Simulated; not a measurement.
## BePd (Pm-3m): vibrational entropy S against temperature, fitted and tested on a withheld row

System: BePd (Pm-3m), 1 Be and 1 Pd in the cell. Cell as run: a = 2.812, b = 2.812, c = 2.812 Å, angles 90.0, 90.0, 90.0°, 2 atoms. From the study “BePd (Pm-3m): from the cell to its phonons”.

Method: DFT r2SCAN, scalar-relativistic, plane waves, PAW. Settings shared by all rows: cutoff 500 eV, 16×16×16 k-mesh, 4×4×4 q-mesh, Methfessel-Paxton occupations, smearing width 0.15 eV. These are harmonic frequencies at zero temperature: anharmonic shifts, linewidths and thermal expansion are left out.

Harmonic thermodynamic functions per atom, from the density of states. Interpolated from a 4×4×4 q mesh.

Results; the value marked ? is withheld:

```
temperature (K)  vibrational entropy S (J/mol-atom/K)
              0                                  0.00
             50                                  1.57
            100                                  6.42
            200                                 16.33
            300                                 24.39
            400                                     ?
            500                                 35.93
            600                                 40.26
            700                                 43.97
            800                                 47.22
            900                                 50.09
           1000                                 52.68
```

**Question.** What vibrational entropy S should the row at temperature = 400 K hold? Fit a suitable law to the other rows.

**Law.** At high temperature the harmonic entropy is S = 3R [ln(T/θ₀) + 1] + b/T², with kθ₀ the geometric mean of ħω, so S − 3R ln T is a straight line in 1/T² (3R = 24.943 J/(mol K), T in K). Only rows from 300 K up are used. In symbols, S − 3R ln T = c0 + c1 (10⁴/T²), with vibrational entropy S in J/mol-atom/K.

**Fit.** Least squares on 7 rows: the means are 0.0338953 for 10⁴/T² and -119.204 for S − 3R ln T; the sums about the means are Sxx = 0.00758787 and Sxy = 0.130498. So c1 = Sxy/Sxx = 17.1982 and c0 = -119.204 − c1 × 0.0338953 = -119.787.

```
temperature (K)    10⁴/T²  S − 3R ln T  computed     fit  computed − fit
            300   0.11111    -117.8817     24.39  24.396          -0.006
            500      0.04    -119.0835     35.93  35.914           0.016
            600  0.027778    -119.3012     40.26  40.252           0.008
            700  0.020408    -119.4362     43.97  43.970           0.000
            800  0.015625    -119.5169     47.22  47.219           0.001
            900  0.012346    -119.5849     50.09  50.100          -0.010
           1000      0.01    -119.6229     52.68  52.688          -0.008
```

The intercept is 3R (1 − ln θ₀), so θ₀ = exp(1 − c0/3R) = 331 K, or 230 cm⁻¹.

**Prediction.** At temperature = 400 K, 10⁴/T² = 0.0625, the fit gives S − 3R ln T = -118.7121, so the law predicts 30.735 J/mol-atom/K. The computed value is 30.76 J/mol-atom/K, 0.025 above the prediction (0.1 % of it). The row lies between fitted rows, so this is an interpolation.

Measured cost: 22 min on 4 threads of Arm Neoverse V2, shared host (DFPT phonons, r2SCAN, BePd, 2 atoms, k-mesh 16×16×16, cutoff 500 eV, q-mesh 4×4×4).

[Logs are printed without paths, hosts, clocks, repeated set-up lines and the standing remarks that a program may print on its own settings, such as how far it seeks lower states.]

[Hosts, paths, dates, database ids (printed as entryN), source tags and the programs' standing remarks are cut or masked in the printed files.]
